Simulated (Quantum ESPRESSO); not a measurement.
# Strain and the band edges of KBr

Aim: how do the band edges of KBr move and split under small strains?

Method: DFT PBE, scalar-relativistic, plane waves, PseudoDojo norm-conserving pseudopotentials, table sr-pbe-0.4.1-standard, in Quantum ESPRESSO 7.5.

## 1. The structure

Symmetry: Fm-3m, No. 225, cubic system. The conventional cell has a = 6.600 Å, b = 6.600 Å, c = 6.600 Å, α = 90.00°, β = 90.00°, γ = 90.00°. Nearest to K lie 6 Br at 3.30 Å. Nearest to Br lie 6 K at 3.30 Å. Farther neighbours and most contacts between anions are not listed.

## 2. Ground state

The self-consistent density of the unstrained cell, on which its band runs build.

scf.in

```
 &control
    calculation='scf',
    prefix='x',
    outdir='./tmp',
    pseudo_dir='./pseudo',
    tprnfor=.true.,
    tstress=.true.,
 /
 &system
    ibrav=0,
    nat=2,
    ntyp=2,
    ecutwfc=74.0,
    occupations='fixed',
    nbnd=10,
 /
 &electrons
    conv_thr=1.0d-12,
    mixing_beta=0.7,
    electron_maxstep=100,
 /
ATOMIC_SPECIES
 K      39.0983  K.upf
 Br     79.9040  Br.upf
CELL_PARAMETERS angstrom
     0.000000000    3.300000000    3.300000000
     3.300000000    0.000000000    3.300000000
     3.300000000    3.300000000    0.000000000
ATOMIC_POSITIONS crystal
 K      0.000000000   0.000000000   0.000000000
 Br     0.500000000   0.500000000   0.500000000
K_POINTS automatic
 6 6 6 0 0 0
```

The run is started by

```sh
$ OMP_NUM_THREADS=1 mpirun -n 4 pw.x -nk 4 -in scf.in > scf.out
```

Log:

```text
Program PWSCF v.7.5

     This program is part of the open-source Quantum ESPRESSO suite
     for quantum simulation of materials; please cite
         "P. Giannozzi et al., J. Phys.:Condens. Matter 21 395502 (2009);
         "P. Giannozzi et al., J. Phys.:Condens. Matter 29 465901 (2017);
         "P. Giannozzi et al., J. Chem. Phys. 152 154105 (2020);
     in publications or presentations arising from this work. More details at

     Message from routine setup:
[...]
Total force =     0.000000     Total SCF correction =     0.000000

     Computing stress (Cartesian axis) and pressure

          total   stress  (Ry/bohr**3)                   (kbar)     P=        7.02
   0.00004773  -0.00000000   0.00000000            7.02       -0.00        0.00
  -0.00000000   0.00004773   0.00000000           -0.00        7.02        0.00
   0.00000000   0.00000000   0.00004773            0.00        0.00        7.02

     Writing all to output data dir ./tmp/x.save/ :
     XML data file, charge density, pseudopotentials, collected wavefunctions

   JOB DONE.
[key lines of the parts left out:]
!    total energy              =     -91.83627247 Ry
convergence has been achieved in  11 iterations
```

Wall time 7.2 s (4 MPI ranks of Arm Neoverse V1, shared host); peak memory 0.09 GiB.

Numbers from this step:

* free energy: -1249.4961 eV
* energy per atom: -624.7481 eV
* volume per atom: 35.94 Å³
* pressure: 0.702 GPa
* gap on the ground-state mesh: 4.436 eV

At this level the gap is 4.44 eV on the k-mesh of the self-consistent run, which can miss the band edges.

## 3. Curvature at the band edges

Central differences along 13 directions give the curvature at each extremum. Two step lengths are used, which the caption names.

bands.in

```
 &control
  verbosity = 'high'
    calculation='bands',
    prefix='x',
    outdir='./tmp',
    pseudo_dir='./pseudo',
 /
 &system
  nbnd = 16
    ibrav=0,
    nat=2,
    ntyp=2,
    ecutwfc=74.0,
    occupations='fixed',
 /
 &electrons
  diago_full_acc = .true.
  diago_thr_init = 1.0d-9
    conv_thr=1.0d-12,
    mixing_beta=0.7,
    electron_maxstep=100,
 /
ATOMIC_SPECIES
 K      39.0983  K.upf
 Br     79.9040  Br.upf
CELL_PARAMETERS angstrom
     0.000000000    3.300000000    3.300000000
     3.300000000    0.000000000    3.300000000
     3.300000000    3.300000000    0.000000000
ATOMIC_POSITIONS crystal
 K      0.000000000   0.000000000   0.000000000
 Br     0.500000000   0.500000000   0.500000000
K_POINTS crystal
 106
   0.000000000  0.000000000  0.000000000 1
   0.000000000  0.004201690  0.004201690 1
   0.004201690  0.000000000  0.004201690 1
   0.004201690  0.004201690  0.000000000 1
   0.002971044  0.002971044  0.005942088 1
  -0.002971044  0.002971044  0.000000000 1
   0.002971044  0.005942088  0.002971044 1
  -0.002971044  0.000000000  0.002971044 1
      [... 98 more points cut here ...]
```

The run is started by

```sh
$ OMP_NUM_THREADS=1 mpirun -n 4 pw.x -nk 4 -in bands.in > bands.out
```

Log:

```text
[banner, memory and clock lines left out]
Program PWSCF v.7.5

     Atomic positions and unit cell read from directory:
     ./tmp/x.save/

     Message from routine setup:
     using ibrav=0 with symmetry is DISCOURAGED, use correct ibrav instead

     G-vector sticks info

     bravais-lattice index     =            0
     lattice parameter (alat)  =       8.8192  a.u.
     unit-cell volume          =     485.0298 (a.u.)^3
     number of atoms/cell      =            2
     number of atomic types    =            2
     number of electrons       =        16.00
[...]
k = 0.0059-0.0000 0.0000 (  5161 PWs)   bands (ev):

   -26.6619 -11.1781 -10.1388 -10.1388 -10.1388   1.1160   1.1164   1.1164
[...]
k =-0.0000 0.0059 0.0000 (  5161 PWs)   bands (ev):

[...]
k = 0.0000-0.0000 0.0059 (  5161 PWs)   bands (ev):

[...]
[... levels at further points cut ...]
          k = 0.0129-0.0129-0.0129 (  5149 PWs)   bands (ev):

   -26.6618 -11.1788 -10.1389 -10.1389 -10.1379   1.1112   1.1153   1.1153
     5.5614   8.7216   8.7285   8.7285   9.5475   9.5475  12.7258  15.9739

     XML data file, pseudopotentials, collected wavefunctions
```

The job ended after 40 s (4 MPI ranks; peak memory 0.08 GiB).

Numbers from this step:

```
gap                             : 4.436 eV
least direct gap at the extrema : 4.436 eV
```

Principal masses from central differences at 0.008 and 0.03 1/Å; none where several bands meet, where no mass tensor could be fitted or where the gap at the point is too small for a parabola; 0.04 and 0.08 1/Å away from Γ, extrapolated to zero step, since the plane-wave count jumps with k. Band extrema:

```
      band  point  k1  k2  k3  valleys in the zone  degeneracy  E - E_VBM (eV)  direct gap there (eV)  m1 (m_e)  m2 (m_e)  m3 (m_e)  DOS mass of one valley (m_e)  conductivity mass (m_e)  non-parabolicity (1/eV)
conduction      Γ   0   0   0                    1           1           4.436                  4.436      0.38      0.38      0.38                          0.38                     0.38                        -
   valence      Γ   0   0   0                    1           3               0                  4.436         -         -         -                             -                        -                        -
```

The refined gap is 4.436 eV, within a few meV of the value on the ground-state mesh. The valence top is threefold here, which spin–orbit coupling would split.

## 4. Ground state of the strained cell: uniform, +1 %

Uniform scaling of the cell gives the volume potentials and the stiffness against it.

The cell differs from the one that the last finished run ended in (a 4.667 → 4.714 Å, b 4.667 → 4.714 Å, c 4.667 → 4.714 Å).

scf.in: that of step 2 with these lines changed.

```diff
@@ -17,3 +17,3 @@
  &electrons
-    conv_thr=1.0d-12,
+    conv_thr=1.0d-10,
     mixing_beta=0.7,
@@ -25,5 +25,5 @@
 CELL_PARAMETERS angstrom
-     0.000000000    3.300000000    3.300000000
-     3.300000000    0.000000000    3.300000000
-     3.300000000    3.300000000    0.000000000
+     0.000000000    3.333000000    3.333000000
+     3.333000000    0.000000000    3.333000000
+     3.333000000    3.333000000    0.000000000
 ATOMIC_POSITIONS crystal
```

The run is started by

```sh
$ OMP_NUM_THREADS=1 mpirun -n 4 pw.x -nk 4 -in scf.in > scf.out
```

Log:

```text
[banner, memory and clock lines left out]
Program PWSCF v.7.5

     Message from routine setup:
     using ibrav=0 with symmetry is DISCOURAGED, use correct ibrav instead

     G-vector sticks info

     bravais-lattice index     =            0
     lattice parameter (alat)  =       8.9074  a.u.
     unit-cell volume          =     499.7267 (a.u.)^3
     number of atoms/cell      =            2
     number of atomic types    =            2
     number of electrons       =        16.00
[...]
atom    2 type  2   force =    -0.00000000   -0.00000000    0.00000000

     Total force =     0.000000     Total SCF correction =     0.000000

     Computing stress (Cartesian axis) and pressure

          total   stress  (Ry/bohr**3)                   (kbar)     P=        2.35
   0.00001596   0.00000000   0.00000000            2.35        0.00        0.00
   0.00000000   0.00001596   0.00000000            0.00        2.35        0.00
   0.00000000   0.00000000   0.00001596            0.00        0.00        2.35

     XML data file, charge density, pseudopotentials, collected wavefunctions
[key lines of the parts left out:]
!    total energy              =     -91.83673688 Ry
convergence has been achieved in   9 iterations
```

The job ended after 6.3 s (4 MPI ranks; peak memory 0.31 GiB; 25 s of CPU time).

The run ends at a pressure of 0.24 GPa.

## 5. Strained cell: uniform, +1 %

The levels at the band extrema in this cell.

bands.in

```
 &control
  verbosity = 'high'
    calculation='bands',
    prefix='x',
    outdir='./tmp',
    pseudo_dir='./pseudo',
 /
 &system
  nbnd = 16
    ibrav=0,
    nat=2,
    ntyp=2,
    ecutwfc=74.0,
    occupations='fixed',
 /
 &electrons
  diago_full_acc = .true.
  diago_thr_init = 1.0d-9
    conv_thr=1.0d-10,
    mixing_beta=0.7,
    electron_maxstep=100,
 /
ATOMIC_SPECIES
 K      39.0983  K.upf
 Br     79.9040  Br.upf
CELL_PARAMETERS angstrom
     0.000000000    3.333000000    3.333000000
     3.333000000    0.000000000    3.333000000
     3.333000000    3.333000000    0.000000000
ATOMIC_POSITIONS crystal
 K      0.000000000   0.000000000   0.000000000
 Br     0.500000000   0.500000000   0.500000000
K_POINTS crystal
 2
   0.000000000  0.000000000  0.000000000 1
   0.000000000  0.000000000  0.000000000 1
```

The run is started by

```sh
$ OMP_NUM_THREADS=1 mpirun -n 4 pw.x -nk 4 -in bands.in > bands.out
```

Log:

```text
[banner, memory and clock lines left out]
Program PWSCF v.7.5

     Atomic positions and unit cell read from directory:
     ./tmp/x.save/

     Message from routine setup:
     using ibrav=0 with symmetry is DISCOURAGED, use correct ibrav instead

     Message from routine divide_et_impera:
     suboptimal parallelization: some nodes have no k-points

     G-vector sticks info

     bravais-lattice index     =            0
     lattice parameter (alat)  =       8.9074  a.u.
     unit-cell volume          =     499.7267 (a.u.)^3
     number of atoms/cell      =            2
[...]
Band Structure Calculation
     Davidson diagonalization with overlap

     Computing kpt #:     1  of     1 on this pool

     ethr =  1.00E-09,  avg # of iterations = 41.0

     End of band structure calculation

          k = 0.0000 0.0000 0.0000 (  5329 PWs)   bands (ev):

   -26.9262 -11.3424 -10.4009 -10.4009 -10.4009   0.9168   0.9168   0.9168
     5.2739   8.5164   8.5164   8.5164   9.3164   9.3164  12.4351  15.6365

          k = 0.0000 0.0000 0.0000 (  5329 PWs)   bands (ev):

   -26.9262 -11.3424 -10.4009 -10.4009 -10.4009   0.9168   0.9168   0.9168
     5.2739   8.5164   8.5164   8.5164   9.3164   9.3164  12.4351  15.6365

     XML data file, pseudopotentials, collected wavefunctions
```

It took 1.9 s on 4 MPI ranks; peak memory 0.31 GiB.

From the highest filled level of the list; bands 1 to 8 are filled. Levels at the listed points:

```
k1  k2  k3  band 6 (eV)  band 7 (eV)  band 8 (eV)  band 9 (eV)  band 10 (eV)  band 11 (eV)
 0   0   0            0            0            0        4.357           7.6           7.6
 0   0   0            0            0            0        4.357           7.6           7.6
```

## 6. Ground state of the strained cell: uniform, -1 %

The same strain reversed: the difference of the two runs gives the linear term.

The cell differs from the one that the last finished run ended in (a 4.714 → 4.620 Å, b 4.714 → 4.620 Å, c 4.714 → 4.620 Å).

scf.in: that of step 4 with these lines changed.

```diff
@@ -25,5 +25,5 @@
 CELL_PARAMETERS angstrom
-     0.000000000    3.333000000    3.333000000
-     3.333000000    0.000000000    3.333000000
-     3.333000000    3.333000000    0.000000000
+     0.000000000    3.267000000    3.267000000
+     3.267000000    0.000000000    3.267000000
+     3.267000000    3.267000000    0.000000000
 ATOMIC_POSITIONS crystal
```

The run is started by

```sh
$ OMP_NUM_THREADS=1 mpirun -n 4 pw.x -nk 4 -in scf.in > scf.out
```

Log:

```text
[banner, memory and clock lines left out]
Program PWSCF v.7.5

     Message from routine setup:
     using ibrav=0 with symmetry is DISCOURAGED, use correct ibrav instead

     G-vector sticks info

     bravais-lattice index     =            0
     lattice parameter (alat)  =       8.7310  a.u.
     unit-cell volume          =     470.6239 (a.u.)^3
     number of atoms/cell      =            2
     number of atomic types    =            2
     number of electrons       =        16.00
[...]
atom    2 type  2   force =    -0.00000000   -0.00000000   -0.00000000

     Total force =     0.000000     Total SCF correction =     0.000000

     Computing stress (Cartesian axis) and pressure

          total   stress  (Ry/bohr**3)                   (kbar)     P=       12.44
   0.00008455   0.00000000   0.00000000           12.44        0.00        0.00
   0.00000000   0.00008455   0.00000000            0.00       12.44        0.00
   0.00000000   0.00000000   0.00008455            0.00        0.00       12.44

     XML data file, charge density, pseudopotentials, collected wavefunctions
[key lines of the parts left out:]
!    total energy              =     -91.83532410 Ry
convergence has been achieved in   9 iterations
```

The job ended after 5.3 s (4 MPI ranks; peak memory 0.31 GiB; 21 s of CPU time).

The run ends at a pressure of 1.24 GPa.

## 7. Strained cell: uniform, -1 %

bands.in: that of step 5 with these lines changed.

```diff
@@ -26,5 +26,5 @@
 CELL_PARAMETERS angstrom
-     0.000000000    3.333000000    3.333000000
-     3.333000000    0.000000000    3.333000000
-     3.333000000    3.333000000    0.000000000
+     0.000000000    3.267000000    3.267000000
+     3.267000000    0.000000000    3.267000000
+     3.267000000    3.267000000    0.000000000
 ATOMIC_POSITIONS crystal
```

The run is started by

```sh
$ OMP_NUM_THREADS=1 mpirun -n 4 pw.x -nk 4 -in bands.in > bands.out
```

Log:

```text
[banner, memory and clock lines left out]
Program PWSCF v.7.5

     Atomic positions and unit cell read from directory:
     ./tmp/x.save/

     Message from routine setup:
     using ibrav=0 with symmetry is DISCOURAGED, use correct ibrav instead

     Message from routine divide_et_impera:
     suboptimal parallelization: some nodes have no k-points

     G-vector sticks info

     bravais-lattice index     =            0
     lattice parameter (alat)  =       8.7310  a.u.
     unit-cell volume          =     470.6239 (a.u.)^3
     number of atoms/cell      =            2
[...]
Band Structure Calculation
     Davidson diagonalization with overlap

     Computing kpt #:     1  of     1 on this pool

     ethr =  1.00E-09,  avg # of iterations = 40.0

     End of band structure calculation

          k = 0.0000 0.0000 0.0000 (  5029 PWs)   bands (ev):

   -26.3892 -11.0060  -9.8686  -9.8686  -9.8686   1.3264   1.3264   1.3264
     5.8450   8.9394   8.9394   8.9394   9.7773   9.7773  12.9997  16.4224

          k = 0.0000 0.0000 0.0000 (  5029 PWs)   bands (ev):

   -26.3892 -11.0060  -9.8686  -9.8686  -9.8686   1.3264   1.3264   1.3264
     5.8450   8.9394   8.9394   8.9394   9.7773   9.7773  12.9997  16.4224

     XML data file, pseudopotentials, collected wavefunctions
```

Run time: 1.6 s. Hardware: 4 MPI ranks; peak memory 0.31 GiB.

From the highest filled level of the list; bands 1 to 8 are filled. Levels at the listed points:

```
k1  k2  k3  band 6 (eV)  band 7 (eV)  band 8 (eV)  band 9 (eV)  band 10 (eV)  band 11 (eV)
 0   0   0            0            0            0        4.519         7.613         7.613
 0   0   0            0            0            0        4.519         7.613         7.613
```

## 8. Ground state of the strained cell: along z, +1 %

A stretch along z lowers the symmetry: it can split degenerate edges and shift valleys on the z axis against those on x and y.

The cell differs from the one that the last finished run ended in (a 4.620 → 4.690 Å, b 4.620 → 4.690 Å, c 4.620 → 4.667 Å, γ 60.0 → 59.7°).

scf.in: that of step 6 with these lines changed.

```diff
@@ -25,5 +25,5 @@
 CELL_PARAMETERS angstrom
-     0.000000000    3.267000000    3.267000000
-     3.267000000    0.000000000    3.267000000
-     3.267000000    3.267000000    0.000000000
+     0.000000000    3.300000000    3.333000000
+     3.300000000    0.000000000    3.333000000
+     3.300000000    3.300000000    0.000000000
 ATOMIC_POSITIONS crystal
```

The run is started by

```sh
$ OMP_NUM_THREADS=1 mpirun -n 4 pw.x -nk 4 -in scf.in > scf.out
```

Log:

```text
[banner, memory and clock lines left out]
Program PWSCF v.7.5

     Message from routine setup:
     using ibrav=0 with symmetry is DISCOURAGED, use correct ibrav instead

     G-vector sticks info

     bravais-lattice index     =            0
     lattice parameter (alat)  =       8.8634  a.u.
     unit-cell volume          =     489.8801 (a.u.)^3
     number of atoms/cell      =            2
     number of atomic types    =            2
     number of electrons       =        16.00
[...]
atom    2 type  2   force =     0.00000000    0.00000000    0.00000000

     Total force =     0.000000     Total SCF correction =     0.000000

     Computing stress (Cartesian axis) and pressure

          total   stress  (Ry/bohr**3)                   (kbar)     P=        5.44
   0.00004380  -0.00000000   0.00000000            6.44       -0.00        0.00
  -0.00000000   0.00004380   0.00000000           -0.00        6.44        0.00
   0.00000000   0.00000000   0.00002327            0.00        0.00        3.42

     XML data file, charge density, pseudopotentials, collected wavefunctions
[key lines of the parts left out:]
!    total energy              =     -91.83644427 Ry
convergence has been achieved in   9 iterations
```

It took 11 s on 4 MPI ranks; peak memory 0.31 GiB; 42 s of CPU time.

The run ends at a pressure of 0.54 GPa.

## 9. Strained cell: along z, +1 %

bands.in: that of step 7 with these lines changed.

```diff
@@ -26,5 +26,5 @@
 CELL_PARAMETERS angstrom
-     0.000000000    3.267000000    3.267000000
-     3.267000000    0.000000000    3.267000000
-     3.267000000    3.267000000    0.000000000
+     0.000000000    3.300000000    3.333000000
+     3.300000000    0.000000000    3.333000000
+     3.300000000    3.300000000    0.000000000
 ATOMIC_POSITIONS crystal
```

The run is started by

```sh
$ OMP_NUM_THREADS=1 mpirun -n 4 pw.x -nk 4 -in bands.in > bands.out
```

Log:

```text
[banner, memory and clock lines left out]
Program PWSCF v.7.5

     Atomic positions and unit cell read from directory:
     ./tmp/x.save/

     Message from routine setup:
     using ibrav=0 with symmetry is DISCOURAGED, use correct ibrav instead

     Message from routine divide_et_impera:
     suboptimal parallelization: some nodes have no k-points

     G-vector sticks info

     bravais-lattice index     =            0
     lattice parameter (alat)  =       8.8634  a.u.
     unit-cell volume          =     489.8801 (a.u.)^3
     number of atoms/cell      =            2
[...]
Band Structure Calculation
     Davidson diagonalization with overlap

     Computing kpt #:     1  of     1 on this pool

     ethr =  1.00E-09,  avg # of iterations = 68.0

     End of band structure calculation

          k = 0.0000 0.0000 0.0000 (  5209 PWs)   bands (ev):

   -26.7503 -11.2336 -10.2268 -10.2265 -10.2265   1.0463   1.0504   1.0504
     5.4582   8.6148   8.6749   8.6749   9.4456   9.4889  12.6203  15.8678

          k = 0.0000 0.0000 0.0000 (  5209 PWs)   bands (ev):

   -26.7503 -11.2336 -10.2268 -10.2265 -10.2265   1.0463   1.0504   1.0504
     5.4582   8.6148   8.6749   8.6749   9.4456   9.4889  12.6203  15.8678

     XML data file, pseudopotentials, collected wavefunctions
```

The job ended after 2.1 s (4 MPI ranks; peak memory 0.31 GiB).

From the highest filled level of the list; bands 1 to 8 are filled. Levels at the listed points:

| k1 | k2 | k3 | band 6 (eV) | band 7 (eV) | band 8 (eV) | band 9 (eV) | band 10 (eV) | band 11 (eV) |
| --- | --- | --- | --- | --- | --- | --- | --- | --- |
| 0 | 0 | 0 | -0.0041 | 0 | 0 | 4.408 | 7.564 | 7.625 |
| 0 | 0 | 0 | -0.0041 | 0 | 0 | 4.408 | 7.564 | 7.625 |

(Continued in part 2 of 2.)

[Launcher and loader lines and one remark on files are left out of these logs.]

[Logs are printed without paths, hosts, clocks, repeated set-up lines and the standing remarks that a program may print on its own settings, such as how far it seeks lower states.]

[Hosts, paths, dates, database ids (printed as entryN), source tags and the programs' standing remarks are cut or masked in the printed files.]
